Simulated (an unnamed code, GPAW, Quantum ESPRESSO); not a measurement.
# Angle-resolved view of monolayer MgWCl4O, part 5 of 7

Aim: the bands that angle-resolved photoemission would see on monolayer MgWCl4O, and the vacuum level. Spin–orbit coupling is left out of the bands unless a step names it.

unnamed code, Quantum ESPRESSO 7.5 and GPAW 26.7.0; DFT, LDA, plane-wave PAW, default files, scalar-relativistic (the session's first sound run).

So far, work function, upper face (eV): 5.04 in steps 3, 4 and 6.

## Step 7: Projected DOS and spectra

Level of this step: DFT, LDA, plane waves, ultrasoft GBRV pseudopotentials, scalar-relativistic (Quantum ESPRESSO).

projwfc.x splits the states by atom and shell, which the spectra need, since each shell has its own cross section.

projwfc.in reads:

```
&projwfc
  prefix = 'pes'
  outdir = './tmp'
  filpdos = 'pes'
  ngauss = 0
  degauss = 0.00882
  DeltaE = 0.05
  Emin = -31.77
  Emax = 10.23
/
```

Launch:

```
$ OMP_NUM_THREADS=1 mpirun -n 4 projwfc.x -in projwfc.in > projwfc.out
```

What it wrote:

```text
[banner, memory and clock lines left out]
Program PROJWFC v.7.5 starts

          URL

     ./tmp/pes.save/

     IMPORTANT: XC functional enforced from input :
     Exchange-correlation= PZ
                           (   1   1   0   0   0   0   0)
     Any further DFT definition will be discarded
     Please, verify this is what you really want

     negative rho (up, down):  1.213E-01 0.000E+00

     Adding external electric field

     Computed dipole along edir(3) :
        Dipole                0.0405 Ry au,          0.1030 Debye
        Dipole field          0.0002 Ry au,

        Potential amp.       -0.0105 Ry
        Total length         34.5252 bohr

     Gaussian broadening (read from input): ngauss,degauss=   0    0.008820

     Calling projwave ....
     one sub-group per band group will be used

     linear algebra parallelized on   4 procs

  Problem Sizes
  natomwfc =           38
  nx       =           19
  nbnd     =           41
  nkstot   =           18
  npwx     =         3618
  nkb      =          130

     Atomic states used for projection
     (read from pseudopotential files):

     state #   1: atom   1 (Cl ), wfc  1 (l=0 m= 1)
     state #   2: atom   1 (Cl ), wfc  2 (l=1 m= 1)
     state #   3: atom   1 (Cl ), wfc  2 (l=1 m= 2)
     state #   4: atom   1 (Cl ), wfc  2 (l=1 m= 3)
     state #   5: atom   2 (Cl ), wfc  1 (l=0 m= 1)
     state #   6: atom   2 (Cl ), wfc  2 (l=1 m= 1)
     state #   7: atom   2 (Cl ), wfc  2 (l=1 m= 2)
     state #   8: atom   2 (Cl ), wfc  2 (l=1 m= 3)
     state #   9: atom   3 (Mg ), wfc  1 (l=0 m= 1)
     state #  10: atom   3 (Mg ), wfc  2 (l=1 m= 1)
     state #  11: atom   3 (Mg ), wfc  2 (l=1 m= 2)
     state #  12: atom   3 (Mg ), wfc  2 (l=1 m= 3)
     state #  13: atom   3 (Mg ), wfc  3 (l=0 m= 1)
     state #  14: atom   4 (O  ), wfc  1 (l=0 m= 1)
     state #  15: atom   4 (O  ), wfc  2 (l=1 m= 1)
     state #  16: atom   4 (O  ), wfc  2 (l=1 m= 2)
     state #  17: atom   4 (O  ), wfc  2 (l=1 m= 3)
     state #  18: atom   5 (W  ), wfc  1 (l=0 m= 1)
     state #  19: atom   5 (W  ), wfc  2 (l=1 m= 1)
     state #  20: atom   5 (W  ), wfc  2 (l=1 m= 2)
     state #  21: atom   5 (W  ), wfc  2 (l=1 m= 3)
     state #  22: atom   5 (W  ), wfc  3 (l=2 m= 1)
     state #  23: atom   5 (W  ), wfc  3 (l=2 m= 2)
     state #  24: atom   5 (W  ), wfc  3 (l=2 m= 3)
     state #  25: atom   5 (W  ), wfc  3 (l=2 m= 4)
     state #  26: atom   5 (W  ), wfc  3 (l=2 m= 5)
     state #  27: atom   5 (W  ), wfc  4 (l=0 m= 1)
     state #  28: atom   5 (W  ), wfc  5 (l=1 m= 1)
     state #  29: atom   5 (W  ), wfc  5 (l=1 m= 2)
     state #  30: atom   5 (W  ), wfc  5 (l=1 m= 3)
     state #  31: atom   6 (Cl ), wfc  1 (l=0 m= 1)
     state #  32: atom   6 (Cl ), wfc  2 (l=1 m= 1)
     state #  33: atom   6 (Cl ), wfc  2 (l=1 m= 2)
     state #  34: atom   6 (Cl ), wfc  2 (l=1 m= 3)
     state #  35: atom   7 (Cl ), wfc  1 (l=0 m= 1)
     state #  36: atom   7 (Cl ), wfc  2 (l=1 m= 1)
     state #  37: atom   7 (Cl ), wfc  2 (l=1 m= 2)
     state #  38: atom   7 (Cl ), wfc  2 (l=1 m= 3)

 k =   0.0000000000  0.0000000000  0.0000000000
==== e(   1) =   -77.89865 eV ====
     psi = 0.991*[#   9]+0.004*[#  30]+0.002*[#  27]
    |psi|^2 = 1.000
==== e(   2) =   -77.28066 eV ====
     psi = 0.987*[#  18]+0.003*[#  13]+0.002*[#  36]+0.002*[#   8]+0.001*[#  14]
          +0.001*[#  34]+0.001*[#  38]
    |psi|^2 = 1.000
==== e(   3) =   -45.34466 eV ====
     psi = 0.967*[#  10]+0.032*[#  12]
    |psi|^2 = 1.000
==== e(   4) =   -45.33501 eV ====
     psi = 0.999*[#  11]
    |psi|^2 = 1.000
==== e(   5) =   -45.31156 eV ====
     psi = 0.966*[#  12]+0.032*[#  10]
    |psi|^2 = 1.000
==== e(   6) =   -41.73783 eV ====
     psi = 0.961*[#  20]+0.029*[#  16]+0.008*[#  29]
    |psi|^2 = 1.000
==== e(   7) =   -41.53798 eV ====
     psi = 0.563*[#  21]+0.420*[#  19]+0.004*[#  36]+0.003*[#  35]+0.002*[#  38]
          +0.002*[#   2]+0.001*[#   4]
    |psi|^2 = 1.000
==== e(   8) =   -41.18625 eV ====
     psi = 0.567*[#  19]+0.421*[#  21]+0.003*[#   8]+0.002*[#  34]+0.001*[#   5]
          +0.001*[#  15]
    |psi|^2 = 1.000
==== e(   9) =   -21.70295 eV ====
     psi = 0.745*[#  14]+0.104*[#  27]+0.085*[#  25]+0.032*[#  22]+0.014*[#  13]
          +0.004*[#  30]+0.002*[#   1]+0.002*[#  18]+0.002*[#  31]+0.001*[#  35]

    |psi|^2 = 0.998
==== e(  10) =   -18.57202 eV ====
     psi = 0.437*[#  31]+0.250*[#   1]+0.088*[#  13]+0.058*[#   5]+0.047*[#  27]
          +0.036*[#  25]+0.032*[#  35]+0.020*[#  30]+0.019*[#  14]+0.003*[#  32]
          +0.003*[#   2]+0.002*[#  22]
    |psi|^2 = 0.999
==== e(  11) =   -18.02759 eV ====
     psi = 0.503*[#   1]+0.379*[#  31]+0.060*[#  28]+0.030*[#  24]+0.008*[#  35]
          +0.007*[#   5]+0.004*[#  22]+0.001*[#  27]+0.001*[#  30]
    |psi|^2 = 0.999
==== e(  12) =   -17.75124 eV ====
     psi = 0.625*[#   5]+0.121*[#  30]+0.102*[#  35]+0.086*[#   1]+0.027*[#  31]
          +0.016*[#  27]+0.006*[#  25]+0.006*[#  24]+0.003*[#  21]+0.002*[#  13]
          +0.001*[#   6]
    |psi|^2 = 0.999
==== e(  13) =   -17.50375 eV ====
     psi = 0.685*[#  35]+0.156*[#   5]+0.080*[#  28]+0.043*[#  24]+0.008*[#  22]
          +0.008*[#  27]+0.008*[#  30]+0.003*[#   1]+0.002*[#  19]+0.002*[#  13]
          +0.001*[#  31]
    |psi|^2 = 0.999
==== e(  14) =    -8.59448 eV ====
     psi = 0.214*[#   2]+0.148*[#  32]+0.105*[#  25]+0.104*[#  17]+0.088*[#  34]
          +0.053*[#  27]+0.045*[#  36]+0.044*[#   4]+0.039*[#   8]+0.029*[#   1]
          +0.027*[#  30]+0.024*[#  31]+0.023*[#  38]+0.020*[#   6]+0.007*[#  24]
          +0.006*[#  15]+0.005*[#  35]+0.002*[#   5]+0.002*[#  18]+0.002*[#  28]
          +0.001*[#   9]+0.001*[#  13]+0.001*[#  14]
    |psi|^2 = 0.991
==== e(  15) =    -8.28555 eV ====
     psi = 0.336*[#   8]+0.107*[#   4]+0.098*[#  13]+0.077*[#  34]+0.071*[#  32]
          +0.057*[#   2]+0.056*[#  17]+0.046*[#  22]+0.044*[#  27]+0.042*[#  24]
          +0.032*[#  38]+0.008*[#   1]+0.006*[#  30]+0.004*[#  31]+0.002*[#  21]
          +0.001*[#  28]+0.001*[#  35]+0.001*[#   9]+0.001*[#  36]
    |psi|^2 = 0.994
==== e(  16) =    -7.81327 eV ====
     psi = 0.509*[#  16]+0.144*[#   3]+0.131*[#  26]+0.115*[#  33]+0.050*[#  29]
          +0.025*[#  23]+0.012*[#  20]+0.003*[#  37]
    |psi|^2 = 0.991
[...]
psi = 0.271*[#  34]+0.164*[#  24]+0.142*[#   4]+0.109*[#  36]+0.105*[#  15]
          +0.042*[#   2]+0.036*[#  32]+0.035*[#  17]+0.019*[#  28]+0.016*[#  30]
          +0.014*[#  31]+0.013*[#  22]+0.011*[#  35]+0.006*[#   1]+0.003*[#   6]
          +0.001*[#  21]+0.001*[#  25]
[...]
psi = 0.242*[#   6]+0.227*[#  17]+0.084*[#  22]+0.079*[#  32]+0.074*[#  36]
[...]
+0.002*[#  31]+0.002*[#  27]+0.002*[#  15]+0.001*[#  28]
[...]
+0.011*[#   7]+0.005*[#  29]+0.003*[#  33]+0.001*[#  20]
[...]
+0.003*[#  35]
[...]
+0.001*[#  36]
[...]
+0.001*[#  22]
[...]
+0.002*[#  34]+0.001*[#  31]+0.001*[#  15]
[...]
+0.003*[#  24]+0.003*[#  25]+0.002*[#  17]+0.001*[#  31]
[...]
+0.002*[#   6]+0.002*[#  27]+0.002*[#  24]+0.002*[#  25]
[...]
k =   0.0000000000 -0.2973443887  0.0000000000
[...]
psi = 0.984*[#   9]+0.011*[#  30]+0.001*[#  27]
[...]
psi = 0.967*[#  10]+0.032*[#  12]
[...]
psi = 0.999*[#  11]
[...]
psi = 0.966*[#  12]+0.032*[#  10]
[...]
psi = 0.961*[#  20]+0.029*[#  16]+0.008*[#  29]
[...]
+0.002*[#   2]+0.001*[#  13]+0.001*[#   4]
[...]
+0.001*[#  15]
[...]
+0.002*[#  22]+0.001*[#  21]+0.001*[#   5]
[...]
+0.026*[#  23]+0.013*[#  20]+0.002*[#   7]+0.001*[#  37]
[...]
+0.001*[#  26]
[...]
+0.004*[#  17]+0.002*[#   7]+0.001*[#  19]+0.001*[#  14]
[...]
k =   0.1250000000 -0.0370580678  0.0000000000
[...]
psi = 0.991*[#   9]+0.004*[#  30]+0.001*[#  27]+0.001*[#  29]
[...]
psi = 0.967*[#  10]+0.032*[#  12]
[...]
psi = 0.999*[#  11]
[...]
psi = 0.966*[#  12]+0.032*[#  10]
[...]
psi = 0.966*[#  20]+0.025*[#  16]+0.004*[#  29]+0.003*[#  14]
[...]
k =   0.1250000000  0.1116141265  0.0000000000
[...]
psi = 0.989*[#   9]+0.006*[#  30]+0.001*[#  29]+0.001*[#  27]
[...]
psi = 0.967*[#  10]+0.032*[#  12]
[...]
psi = 0.999*[#  11]
[...]
psi = 0.966*[#  12]+0.032*[#  10]
[...]
psi = 0.966*[#  20]+0.025*[#  16]+0.004*[#  29]+0.003*[#  14]
[...]
k =   0.1250000000 -0.3344024566  0.0000000000
[...]
psi = 0.984*[#   9]+0.010*[#  30]+0.001*[#  29]
[...]
psi = 0.967*[#  10]+0.032*[#  12]
[...]
psi = 0.999*[#  11]
[...]
psi = 0.966*[#  12]+0.032*[#  10]
[...]
psi = 0.966*[#  20]+0.025*[#  16]+0.004*[#  29]+0.003*[#  14]
[...]
k =   0.1250000000 -0.1857302622  0.0000000000
[...]
psi = 0.986*[#   9]+0.009*[#  30]+0.001*[#  29]
[...]
psi = 0.967*[#  10]+0.032*[#  12]
[...]
psi = 0.999*[#  11]
[...]
psi = 0.966*[#  12]+0.032*[#  10]
[...]
psi = 0.966*[#  20]+0.025*[#  16]+0.004*[#  29]+0.003*[#  14]
[...]
k =   0.2500000000 -0.0741161357  0.0000000000
[...]
psi = 0.990*[#   9]+0.003*[#  29]+0.003*[#  30]
[...]
psi = 0.966*[#  10]+0.032*[#  12]
[...]
psi = 0.998*[#  11]
[...]
psi = 0.965*[#  12]+0.032*[#  10]
[...]
psi = 0.973*[#  20]+0.014*[#  16]+0.009*[#  14]
[...]
[... cut ...]
#   8]
[...]
+0.002*[#  24]+0.001*[#  15]+0.001*[#  28]+0.001*[#   6]
[...]
+0.001*[#   2]+0.001*[#   6]
[...]
k =   0.3750000000 -0.1111742035  0.0000000000
[...]
psi = 0.990*[#   9]+0.004*[#  29]+0.001*[#  30]
[...]
+0.001*[#   8]
[...]
psi = 0.966*[#  10]+0.032*[#  12]
[...]
psi = 0.998*[#  11]
[...]
psi = 0.965*[#  12]+0.032*[#  10]
[...]
psi = 0.977*[#  20]+0.014*[#  14]+0.004*[#  16]
[...]
+0.002*[#   2]+0.001*[#   4]
[...]
+0.001*[#  16]+0.001*[#  30]
[...]
+0.004*[#   2]+0.002*[#  16]+0.002*[#  29]
[...]
+0.004*[#  22]+0.004*[#   5]+0.002*[#  27]
[...]
+0.002*[#   6]+0.001*[#  36]
[...]
+0.002*[#  36]+0.002*[#   1]+0.001*[#  31]+0.001*[#  38]
[...]
+0.004*[#  22]+0.001*[#  30]+0.001*[#  18]
[...]
+0.001*[#   5]+0.002*[#  29]+0.001*[#  30]
[...]
+0.002*[#  31]
[...]
+0.003*[#   5]+0.002*[#  33]+0.002*[#  13]+0.002*[#  26]
[...]
+0.002*[#  14]+0.001*[#  21]
[...]
+0.001*[#  21]+0.001*[#  27]
[...]
+0.004*[#  30]+0.002*[#  36]+0.002*[#  26]+0.001*[#   5]
[...]
+0.001*[#  21]+0.001*[#  35]
[...]
+0.002*[#  14]+0.002*[#  24]+0.002*[#  22]+0.001*[#  16]
[...]
+0.002*[#  14]+0.002*[#  22]+0.002*[#  34]+0.001*[#  13]
[...]
+0.002*[#  24]
[...]
+0.001*[#  28]
[...]
+0.002*[#   5]+0.002*[#   3]+0.001*[#  30]
[...]
+0.001*[#  34]
[...]
+0.001*[#   8]+0.001*[#  22]+0.001*[#  31]
[...]
+0.001*[#  26]
    |psi|^2 = 0.933
==== e(  33) =     1.92844 eV ====
     psi = 0.300*[#  13]+0.115*[#  25]+0.074*[#  27]+0.039*[#  36]+0.035*[#  22]
[...]
+0.002*[#  31]+0.001*[#   9]+0.001*[#  30]
    |psi|^2 = 0.872
==== e(  34) =     2.24823 eV ====
     psi = 0.251*[#  13]+0.116*[#  25]+0.072*[#  27]+0.057*[#  22]+0.052*[#   8]
[...]
+0.001*[#   9]+0.001*[#  23]+0.001*[#   7]+0.001*[#  37]
    |psi|^2 = 0.801
==== e(  35) =     3.28174 eV ====
     psi = 0.032*[#  30]+0.016*[#  28]+0.016*[#  29]+0.011*[#  27]+0.011*[#  13]
[...]
+0.002*[#   1]+0.002*[#   6]+0.002*[#  26]
    |psi|^2 = 0.133
==== e(  36) =     3.81694 eV ====
     psi = 0.231*[#  29]+0.045*[#  14]+0.044*[#  30]+0.017*[#  28]+0.013*[#   3]
[...]
+0.001*[#  17]
    |psi|^2 = 0.412
==== e(  37) =     3.97108 eV ====
     psi = 0.236*[#  28]+0.011*[#  35]+0.009*[#  30]+0.007*[#  31]+0.006*[#  25]
          +0.006*[#   5]+0.006*[#  38]+0.005*[#  34]+0.004*[#   1]+0.003*[#  23]
          +0.003*[#  15]+0.003*[#  16]+0.003*[#  24]+0.002*[#  22]+0.002*[#  29]
          +0.002*[#  13]+0.002*[#   4]+0.002*[#   8]+0.001*[#  27]+0.001*[#  36]
          +0.001*[#   6]
    |psi|^2 = 0.319
==== e(  38) =     4.25914 eV ====
     psi = 0.105*[#  29]+0.026*[#  28]+0.020*[#  14]+0.011*[#  13]+0.009*[#  25]
          +0.008*[#   7]+0.005*[#  37]+0.005*[#  27]+0.005*[#  33]+0.004*[#   3]
          +0.002*[#   1]+0.002*[#   8]+0.002*[#  24]+0.001*[#   2]+0.001*[#  16]
          +0.001*[#  30]+0.001*[#  23]
    |psi|^2 = 0.216
==== e(  39) =     4.46035 eV ====
     psi = 0.081*[#  29]+0.013*[#  14]+0.011*[#  25]+0.007*[#  34]+0.006*[#  13]
          +0.005*[#  33]+0.004*[#  30]+0.004*[#  16]+0.004*[#  37]+0.004*[#   7]
          +0.004*[#  28]+0.003*[#  27]+0.002*[#   8]+0.002*[#  24]+0.002*[#  22]
          +0.001*[#   4]+0.001*[#   6]+0.001*[#  31]+0.001*[#  35]
    |psi|^2 = 0.162
==== e(  40) =     4.69937 eV ====
     psi = 0.037*[#  29]+0.014*[#  13]+0.007*[#  14]+0.004*[#  30]+0.004*[#  25]
          +0.003*[#   3]+0.003*[#  28]+0.002*[#  27]+0.002*[#  33]+0.002*[#   8]
          +0.002*[#  16]+0.001*[#   7]+0.00
```

This step gave:

```yaml
share_of_occupied_states_in_no_projected_shell: 0.0066 of the occupied states in the window
dos_at_the_fermi_level: 8.252 states/eV/cell
```

(Part 5 of 7 ends here.)

[Logs are printed without paths, hosts, clocks, repeated set-up lines and the standing remarks that a program may print on its own settings, such as how far it seeks lower states.]

[Hosts, paths, dates, database ids (printed as entryN), source tags and the programs' standing remarks are cut or masked in the printed files.]

[Maps of the electrostatic potential energy from the unnamed code leave out the sawtooth potential of an applied field or a dipole correction, so their vacuum need not be flat; work functions include it.]
